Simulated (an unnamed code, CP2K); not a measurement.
# Running aqueous K+ and acetate, 3.5 mol of salt per kg of water at 400 K (165 atoms) with CP2K

Aim: run aqueous K+ and acetate, 3.5 mol of salt per kg of water at 400 K (165 atoms) in CP2K and see how near its forces come to a plane-wave reference.

Main program and level: CP2K 2026.2; the method is named at each step.

## 1. Set-up

The cell holds 165 atoms: 6 C, 53 O, 103 H and 3 K. Cell: a = 11.839 Å, b = 11.839 Å, c = 11.839 Å, α = 90.0°, β = 90.0°, γ = 90.0°. 47 H2O, 3 K+, 3 acetate placed at random, at 1.14 g/cm³; overlaps pushed apart, then 10 ps at 420 K with Joung-Cheatham ions (J. Phys. Chem. B 112, 9020 (2008)); MMFF94 bonds, angles, torsions, charges and radii (Halgren, J. Comput. Chem. 17, 490 (1996)) in harmonic and 12-6 forms; SPC/E water (Berendsen, Grigera and Straatsma, J. Phys. Chem. 91, 6269 (1987)). Snapshot after 20 ps at 400 K and fixed volume. Then every atom was moved at random, 0.02 Å r.m.s. a Cartesian component (hydrogen 0.6 of that).

The yardstick, on the same geometry:

```
method                                           : Kohn-Sham DFT, PBE, PAW, plane waves (unnamed code); cutoff 420 eV, Γ point, fermi-dirac smearing of 0.05 eV; PAW set soft_2
r.m.s. force component                           : 0.9415 eV/Å
longest force                                    : 5.334 eV/Å
pressure                                         : -0.649 GPa
gap (highest filled to lowest empty level) : 3.785 eV
SCF cycles                                       : 9
time                                             : 21 s on 4 threads of Arm Neoverse V2, shared host
CPU time                                         : 79 s
```

## 2. PBE, DZVP-MOLOPT-SR, 600/50 Ry, diagonalisation

Method: Kohn-Sham DFT, PBE, GTH-PBE pseudopotentials, Gaussian and plane waves, DZVP-MOLOPT-SR-GTH, diagonalisation.

File input.inp:

```
&GLOBAL
  PROJECT cell
  RUN_TYPE ENERGY_FORCE
  PRINT_LEVEL LOW
&END GLOBAL
&FORCE_EVAL
  METHOD QS
  STRESS_TENSOR ANALYTICAL
  &DFT
    BASIS_SET_FILE_NAME BASIS_MOLOPT
    POTENTIAL_FILE_NAME GTH_POTENTIALS
    &MGRID
      CUTOFF 600
      REL_CUTOFF 50
      NGRIDS 5
    &END MGRID
    &QS
      EPS_DEFAULT 1.0E-12
    &END QS
    &SCF
      SCF_GUESS ATOMIC
      EPS_SCF 1.0E-06
      MAX_SCF 200
      ADDED_MOS 20
      &DIAGONALIZATION
        ALGORITHM STANDARD
      &END DIAGONALIZATION
      &SMEAR ON
        METHOD FERMI_DIRAC
        ELECTRONIC_TEMPERATURE [K] 580
      &END SMEAR
      &MIXING
        METHOD BROYDEN_MIXING
        ALPHA 0.3
        NBROYDEN 8
      &END MIXING
      &PRINT
        &RESTART OFF
        &END RESTART
      &END PRINT
    &END SCF
    &XC
      &XC_FUNCTIONAL PBE
      &END XC_FUNCTIONAL
    &END XC
    &PRINT
      &MULLIKEN ON
      &END MULLIKEN
      &HIRSHFELD ON
        SHAPE_FUNCTION DENSITY
      &END HIRSHFELD
      &MO ON
        EIGENVALUES T
        OCCUPATION_NUMBERS T
        MO_INDEX_RANGE 225 248
        &EACH
          QS_SCF 0
        &END EACH
        ADD_LAST NUMERIC
      &END MO
    &END PRINT
  &END DFT
  &SUBSYS
    &CELL
      A 11.83876 0.00000 0.00000
      B 0.00000 11.83876 0.00000
      C 0.00000 0.00000 11.83876
    &END CELL
    &COORD
      C 1.86401 6.25051 2.43736
      C 0.44561 6.67197 2.95365
      O 11.68332 5.71575 3.57613
      O 0.14183 7.87147 2.82828
      H 2.25446 7.20175 2.17490
      H 1.64796 5.65467 1.49535
      H 2.51787 5.73943 3.14958
      C 3.67451 1.98512 0.78231
      C 4.05608 1.07531 11.40179
      O 5.20953 0.54648 11.41280
      O 3.20937 0.94757 10.42924
      H 2.67663 2.08327 0.91502
      H 4.21353 2.92903 0.60496
      H 3.99736 1.25811 1.48280
      C 10.94801 0.03350 5.84420
      C 0.28922 0.47189 6.66925
      O 0.47888 11.77850 7.73249
      O 0.91739 1.45285 6.19487
      H 10.05253 0.74276 5.80963
      H 10.61795 10.89699 6.29218
      H 11.14714 11.70072 4.78641
      O 9.56903 5.03704 1.43628
      H 8.67757 4.69928 1.07602
      H 10.29475 4.79434 0.80243
      O 11.61666 6.06287 6.10134
      H 10.97039 6.77970 6.41329
      H 11.65526 6.10371 5.10547
      O 8.62418 10.37774 0.42691
      H 7.81595 10.86135 0.83889
      H 9.36363 11.01786 0.27726
      O 3.91910 8.46057 9.40294
      H 4.13054 9.02398 10.17826
      H 3.04386 7.99637 9.53032
      O 4.85046 9.83659 11.42748
      H 4.90018 10.80097 11.69066
      H 3.97498 9.45538 11.80881
      O 8.66834 4.62694 7.16399
      H 8.35509 5.23617 7.83726
      H 8.30536 3.70731 7.26687
      O 8.84486 10.43362 8.24416
      H 7.97719 10.73799 8.62477
      H 9.56086 10.66696 8.83456
      O 6.59691 0.21736 1.87668
      H 5.87487 0.01444 2.53030
      H 6.20351 0.28224 0.95610
      O 5.10594 6.80906 7.58119
      H 4.44238 6.55429 6.89892
      H 4.73527 7.45463 8.24238
      O 11.80182 7.59149 10.43314
      H 11.78406 8.24167 9.68671
      H 11.29986 7.96950 11.20775
      O 10.79269 11.28956 9.81800
      H 11.35953 11.46252 8.99213
      H 11.12074 0.06997 10.54538
      O 9.27827 8.02786 3.34220
      H 10.27048 8.03295 3.27827
[... 105 atom lines left out ...]
      H 3.06304 8.87919 3.60206
      K 9.15041 5.62637 4.50927
      K 2.13252 10.73231 9.70660
      K 2.17158 1.99471 8.49834
    &END COORD
    &KIND C
      BASIS_SET DZVP-MOLOPT-SR-GTH-q4
      POTENTIAL GTH-PBE-q4
    &END KIND
    &KIND O
      BASIS_SET DZVP-MOLOPT-SR-GTH-q6
      POTENTIAL GTH-PBE-q6
    &END KIND
    &KIND H
      BASIS_SET DZVP-MOLOPT-SR-GTH-q1
      POTENTIAL GTH-PBE-q1
    &END KIND
    &KIND K
      BASIS_SET DZVP-MOLOPT-SR-GTH-q9
      POTENTIAL GTH-PBE-q9
    &END KIND
  &END SUBSYS
  &PRINT
    &FORCES ON
    &END FORCES
    &STRESS_TENSOR ON
    &END STRESS_TENSOR
  &END PRINT
&END FORCE_EVAL
```

Command:

```console
> OMP_NUM_THREADS=2 cp2k.psmp -i input.inp > output.txt
```

Numbers of over 12 decimals in the logs are rounded to 6 here.

Output:

```text
CP2K| version string:                                       CP2K version 2026.2
 CP2K| Input file name                                                 input.inp
 GLOBAL| Basis set file name                                        BASIS_MOLOPT
 GLOBAL| Potential file name                                      GTH_POTENTIALS
 GLOBAL| Run type                                                   ENERGY_FORCE
 GLOBAL| Total number of message passing processes                             1
 GLOBAL| Number of threads for this process                                    2
 TOTAL NUMBERS AND MAXIMUM NUMBERS
  Total number of            - Atomic kinds:                                   4
                             - Atoms:                                        165
                             - Shell sets:                                   165
                             - Shells:                                       622
                             - Primitive Cartesian functions:                828
                             - Cartesian basis functions:                   1386
                             - Spherical basis functions:                   1324
  Maximum angular momentum of- Orbital basis functions:                        2
                             - Local part of the GTH pseudopotential:          2
                             - Non-local part of the GTH pseudopotential:      3
 SCF PARAMETERS         Density guess:                                    ATOMIC
                        max_scf:                                             200
                        eps_scf:                                        1.00E-06
                        added MOs                                        20    0
                        Mixing method:                            BROYDEN_MIXING
                                                charge density mixing in g-space
                        Smear method:                                FERMI_DIRAC
                        Electronic temperature [K]:                        580.0
                        Electronic temperature [a.u.]:                  1.84E-03
                        Accuracy threshold:                             1.00E-10
 Extrapolation method: initial_guess
 Number of electrons:                                                        472
 Number of occupied orbitals:                                                236
 Number of molecular orbitals:                                               256
 Number of orbital functions:                                               1324
 Number of independent orbital functions:                                   1324
 SCF WAVEFUNCTION OPTIMIZATION
  Step     Update method      Convergence         Total energy    Change
     1 NoMix/Diag. 0.30E+00     1.00137201     -1017.0438310318 -1.02E+03
     2 Broy./Diag. 0.30E+00     0.28687218      -957.3393466739  5.97E+01
     3 Broy./Diag. 0.30E+00     0.09381877     -1021.4036945513 -6.41E+01
     4 Broy./Diag. 0.30E+00     0.02928855     -1033.0416121678 -1.16E+01
[...]
18 Broy./Diag. 0.30E+00     0.00000125     -1030.5068100729 -1.11E-04
    19 Broy./Diag. 0.30E+00     0.00000075     -1030.5068306787 -2.06E-05
  *** SCF run converged in    19 steps ***
  Electronic density on regular grids:       -472.0000000000        0.0000000000
  Core density on regular grids:              471.9999999998       -0.0000000002
  Total charge density on r-space grids:       -0.0000000002
  Total charge density g-space grids:          -0.0000000002
  Overlap energy of the core charge distribution:               6.76554e-06
  Self energy of the core charge distribution:              -2597.550427
  Core Hamiltonian energy:                                    747.893837
  Hartree energy:                                            1066.104303
  Exchange-correlation energy:                               -246.954551
  Electronic entropic energy:                                  -0.000000
  Fermi energy:                                                 0.032403
  Total energy:                                             -1030.506831
  Total energy (extrapolated to T->0):                      -1030.506831
 MO| EIGENVALUES AND OCCUPATION NUMBERS
 MO|
 MO|  Index      Eigenvalue [a.u.]        Eigenvalue [eV]             Occupation
 MO|    225              -0.091022              -2.476843               2.000000
 MO|    226              -0.088462              -2.407172               2.000000
 MO|    227              -0.087835              -2.390100               2.000000
[...]
MO|    247               0.185264               5.041298               0.000000
 MO|    248               0.191902               5.221916               0.000000
 MO| Sum:                                                             472.000000
 MO| E(Fermi):            0.032403 a.u.          0.881732 eV
 MO| Band gap:            0.151522 a.u.          4.123116 eV
 !-----------------------------------------------------------------------------!
                     Mulliken Population Analysis
 #  Atom  Element  Kind  Atomic population                           Net charge
       1     C        1          4.259542                             -0.259542
       2     C        1          3.700679                              0.299321
       3     O        2          6.354265                             -0.354265
[...]
164     K        4          8.218698                              0.781302
     165     K        4          8.235870                              0.764130
 # Total charge                            472.000000                 -0.000000
 !-----------------------------------------------------------------------------!
 !-----------------------------------------------------------------------------!
                           Hirshfeld Charges
  #Atom  Element  Kind  Ref Charge     Population                    Net charge
      1       C      1       4.000          4.145                        -0.145
      2       C      1       4.000          3.782                         0.218
      3       O      2       6.000          6.150                        -0.150
[...]
164       K      4       9.000          8.643                         0.357
    165       K      4       9.000          8.672                         0.328
  Total Charge                                                           -0.000
 !-----------------------------------------------------------------------------!
 ENERGY| Total FORCE_EVAL ( QS ) energy [hartree]          -1030.506812
 FORCES| Atomic forces [hartree/bohr]
 FORCES|   Atom     x               y               z               |f|
 FORCES|      1 -4.07255866E-02  6.59955123E-04 -2.01320245E-02   4.54346493E-02
 FORCES|      2  6.78613972E-02 -8.55296098E-02  2.14008200E-02   1.11258611E-01
 FORCES|      3 -1.44741331E-02  6.65659879E-02 -2.41818803E-03   6.81643522E-02
[...]
FORCES|    164 -2.15139147E-03 -1.41541720E-02 -5.93242311E-03   1.54971841E-02
 FORCES|    165  4.08530577E-03  1.85036668E-02 -8.40356730E-03   2.07290943E-02
 FORCES| Sum     6.23594784E-03 -7.42048601E-03  6.83548414E-03
 FORCES| Total atomic force                                       1.18606282E-02
 STRESS| Analytical stress tensor [bar]
 STRESS|                        x                   y                   z
 STRESS|      x       -8.41623886903E+03   5.13977061258E+03  -3.35602542193E+02
 STRESS|      y        5.13977061258E+03  -3.63964692078E+03  -2.13013752331E+03
 STRESS|      z       -3.35602542193E+02  -2.13013752331E+03  -1.10505861882E+03
 STRESS| 1/3 Trace                                            -4.38698146954E+03
```

Banners, paths, timers and routine set-up lines are dropped from the logs unmarked, and long logs keep their key lines alone; longer cuts are marked.

Compared with the plane-wave run:

```
r.m.s. force component                           : 0.9636 eV/Å
r.m.s. difference of force components            : 71.35 meV/Å
longest difference of force vectors              : 677.1 meV/Å
force difference over r.m.s. force               : 7.578 %
slope of forces against the reference's          : 1.021
correlation of force components                  : 0.9975
gap (highest filled to lowest empty level) : 4.123 eV
gap difference                                   : 0.3385 eV
pressure                                         : -0.4387 GPa
pressure difference                              : 0.2103 GPa
```

Length of the force difference by element (eV/Å):

```csv
element,atoms,mean,most
C,6,0.26,0.51
H,103,0.044,0.10
K,3,0.065,0.083
O,53,0.12,0.68
```

Levels nearest the highest filled one (eV from it): -0.83, -0.76, -0.74, -0.72, -0.70, -0.49, -0.44, -0.41, -0.37, -0.29, -0.15, 0.00, 4.12, 4.55, 4.66, 5.05, 5.64, 5.78, 5.90, 6.08, 6.30, 6.53, 6.69, 6.87.

A closer look about C2, which bears the longest force: 11 atoms, nearest first, numbered in the order of the input, with positions taken from that point.

```csv
atom,x,y,z,distance (Å),Hirshfeld charge (e),Fx,Fy,Fz (eV/Å)
C2,0.00,0.00,0.00,0.00,0.22,3.49,-4.40,1.10
O4,-0.30,1.20,-0.13,1.24,-0.14,-1.44,1.35,0.63
O3,-0.60,-0.96,0.62,1.29,-0.15,-0.74,3.42,-0.12
C1,1.42,-0.42,-0.52,1.57,-0.14,-2.09,0.03,-1.04
H5,1.81,0.53,-0.78,2.04,0.02,1.18,0.68,-0.63
H6,1.20,-1.02,-1.46,2.15,0.04,0.67,0.35,1.03
H7,2.07,-0.93,0.20,2.28,0.06,-0.38,-0.28,0.07
H27,-0.63,-0.57,2.15,2.31,0.08,-0.14,-0.04,0.33
H84,-1.14,1.49,-1.45,2.37,0.09,-0.20,0.08,-0.34
H128,-0.46,-2.33,0.33,2.40,0.07,-0.08,0.15,-0.34
H56,-2.01,1.36,0.32,2.45,0.09,-0.65,-0.03,0.04
```

Forces lie 7.6 % from the reference's.

The forces add up to 0.61 eV/Å instead of zero, usually a sign of too coarse a grid.

## 3. GFN1-xTB, diagonalisation

Method: GFN1-xTB tight binding (the program's own implementation), diagonalisation.

File input.inp:

```
&GLOBAL
  PROJECT cell
  RUN_TYPE ENERGY_FORCE
  PRINT_LEVEL LOW
&END GLOBAL
&FORCE_EVAL
  METHOD QS
  STRESS_TENSOR ANALYTICAL
  &DFT
    &QS
      METHOD XTB
      &XTB
        GFN_TYPE 1
        DO_EWALD T
        CHECK_ATOMIC_CHARGES F
      &END XTB
    &END QS
    &SCF
      SCF_GUESS ATOMIC
      EPS_SCF 1.0E-06
      MAX_SCF 200
      ADDED_MOS 20
      &DIAGONALIZATION
        ALGORITHM STANDARD
      &END DIAGONALIZATION
      &SMEAR ON
        METHOD FERMI_DIRAC
        ELECTRONIC_TEMPERATURE [K] 580
      &END SMEAR
      &MIXING
        METHOD BROYDEN_MIXING
        ALPHA 0.3
        NBROYDEN 8
      &END MIXING
      &PRINT
        &RESTART OFF
        &END RESTART
      &END PRINT
    &END SCF
    &PRINT
      &MULLIKEN ON
      &END MULLIKEN
    &END PRINT
  &END DFT
  &SUBSYS
    &CELL
      A 11.83876 0.00000 0.00000
      B 0.00000 11.83876 0.00000
      C 0.00000 0.00000 11.83876
    &END CELL
    &COORD
      SCALED
      C 0.15745 0.52797 0.20588
      C 0.03764 0.56357 0.24949
      O 0.98687 0.48280 0.30207
      O 0.01198 0.66489 0.23890
      H 0.19043 0.60832 0.18371
      H 0.13920 0.47764 0.12631
      H 0.21268 0.48480 0.26604
      C 0.31038 0.16768 0.06608
      C 0.34261 0.09083 0.96309
      O 0.44004 0.04616 0.96402
      O 0.27109 0.08004 0.88094
      H 0.22609 0.17597 0.07729
      H 0.35591 0.24741 0.05110
      H 0.33765 0.10627 0.12525
      C 0.92476 0.00283 0.49365
      C 0.02443 0.03986 0.56334
      O 0.04045 0.99491 0.65315
      O 0.07749 0.12272 0.52327
      H 0.84912 0.06274 0.49073
      H 0.89688 0.92045 0.53149
[... 141 atom lines left out ...]
      H 0.25873 0.75001 0.30426
      K 0.77292 0.47525 0.38089
      K 0.18013 0.90654 0.81990
      K 0.18343 0.16849 0.71784
    &END COORD
  &END SUBSYS
  &PRINT
    &FORCES ON
    &END FORCES
    &STRESS_TENSOR ON
    &END STRESS_TENSOR
  &END PRINT
&END FORCE_EVAL
```

Output:

```text
CP2K| version string:                                       CP2K version 2026.2
 CP2K| Input file name                                                 input.inp
 GLOBAL| Basis set file name                                           BASIS_SET
 GLOBAL| Potential file name                                           POTENTIAL
[... lines left out ...]
                        Smear method:                                FERMI_DIRAC
[... lines left out ...]
 Number of electrons:                                                        448
[... lines left out ...]
  Step     Update method    Convergence         Total energy    Change
[... lines left out ...]
  *** SCF run converged in   112 steps ***
[... lines left out ...]
  Fermi energy:                                                -0.269643
  Total energy:                                              -319.006844
  Total energy (extrapolated to T->0):                       -319.006844
[... lines left out ...]
 ENERGY| Total FORCE_EVAL ( QS ) energy [hartree]           -319.006844
[... lines left out ...]
 FORCES|      1 -3.12408011E-02 -2.86047976E-03 -2.05727947E-02   3.75154619E-02
 FORCES|      2  2.93801574E-02 -7.10767937E-02  3.23881456E-02   8.34511607E-02
 FORCES|      3 -4.92521335E-04  8.63081305E-02 -1.94199955E-02   8.84673510E-02
[...]
FORCES|    164 -1.04304919E-03 -1.62353199E-02  1.51164659E-03   1.63388689E-02
 FORCES|    165  2.23632759E-03  1.49886448E-02 -1.04182679E-02   1.83902404E-02
 FORCES| Sum     9.64506253E-16 -1.18377530E-14 -6.73072709E-16
 FORCES| Total atomic force                                       1.18960370E-14
 STRESS| Analytical stress tensor [bar]
 STRESS|                        x                   y                   z
 STRESS|      x       -4.93443685075E+04   3.37043102519E+03  -2.07373516651E+03
 STRESS|      y        3.37043102519E+03  -4.38893442750E+04  -6.32437674902E+02
 STRESS|      z       -2.07373516651E+03  -6.32437674902E+02  -4.03154268415E+04
 STRESS| 1/3 Trace                                            -4.45163798746E+04
```

Against the reference:

```
r.m.s. force component                  : 1.014 eV/Å
r.m.s. difference of force components   : 381.4 meV/Å
longest difference of force vectors     : 2073 meV/Å
force difference over r.m.s. force      : 40.5 %
slope of forces against the reference's : 0.9984
correlation of force components         : 0.9266
pressure                                : -4.452 GPa
pressure difference                     : -3.803 GPa
```

Against the first run (7.6 %), the force difference from the reference is 41 % (112 SCF steps against 19); the model has changed, so this is no error of the program alone.

[end of part 1 of 3]

[Also dropped from logs without a mark: logging warnings of Python, and SIESTA's first energy breakdown and zero terms.]

[Logs are printed without paths, hosts, clocks, repeated set-up lines and the standing remarks that a program may print on its own settings, such as how far it seeks lower states.]

[Hosts, paths, dates, database ids (printed as entryN), source tags and the programs' standing remarks are cut or masked in the printed files.]

[The MMFF94 radii named for the starting cell were scaled by 0.96; in molecules described by MMFF94, hydrogen bound to N, O or S took a small fixed 12-6 site in their place.]
